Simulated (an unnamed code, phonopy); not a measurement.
```cif
data_cu
_symmetry_space_group_name_H-M 'Fm-3m'
_symmetry_Int_Tables_number 225
_cell_length_a 3.5639
_cell_length_b 3.5639
_cell_length_c 3.5639
_cell_angle_alpha 90.000
_cell_angle_beta 90.000
_cell_angle_gamma 90.000
_cell_volume 45.27
loop_
_atom_site_label
_atom_site_type_symbol
_atom_site_symmetry_multiplicity
_atom_site_Wyckoff_symbol
_atom_site_fract_x
_atom_site_fract_y
_atom_site_fract_z
_atom_site_occupancy
Cu1 Cu 4 a 0.00000 0.00000 0.00000 1
_calc_subject 'Cu (Copper, Fm-3m): phonons against volume'
_calc_method 'DFT PBEsol, scalar-relativistic, plane waves, PAW'
_calc_program 'unnamed code and phonopy 4.10.0'
_calc_settings_of_one_run 'cutoff 420 eV, 24×24×24 k-mesh, Methfessel-Paxton occupations, smearing width 0.2 eV, search for lower states off, 6×6×6 q-mesh, PAW set soft 2'
_calc_cost '14 runs, 53 min in all on 8 threads of Arm Neoverse V1, shared host (the runs of this entry)'
_calc_notes 'The fit leaves out the electrons’ free energy, which adds to C_P and to the expansion of a metal at high temperature.'
_calc_volume_expansion_coefficient_at_300_k '44.84 1e-6/K'
_calc_isothermal_bulk_modulus_at_300_k '156.1 GPa'
_calc_c_p_at_300_k '24.19 J/mol-atom/K'
_calc_grueneisen_parameter_at_300_k '2.059'
_calc_mean_mode_grueneisen_parameter_at_300_k '2.02'
```

[Logs are printed without paths, hosts, clocks, repeated set-up lines and the standing remarks that a program may print on its own settings, such as how far it seeks lower states.]

[Hosts, paths, dates, database ids (printed as entryN), source tags and the programs' standing remarks are cut or masked in the printed files.]

[A step with changed settings may run another functional than the one named; its input shows which.]
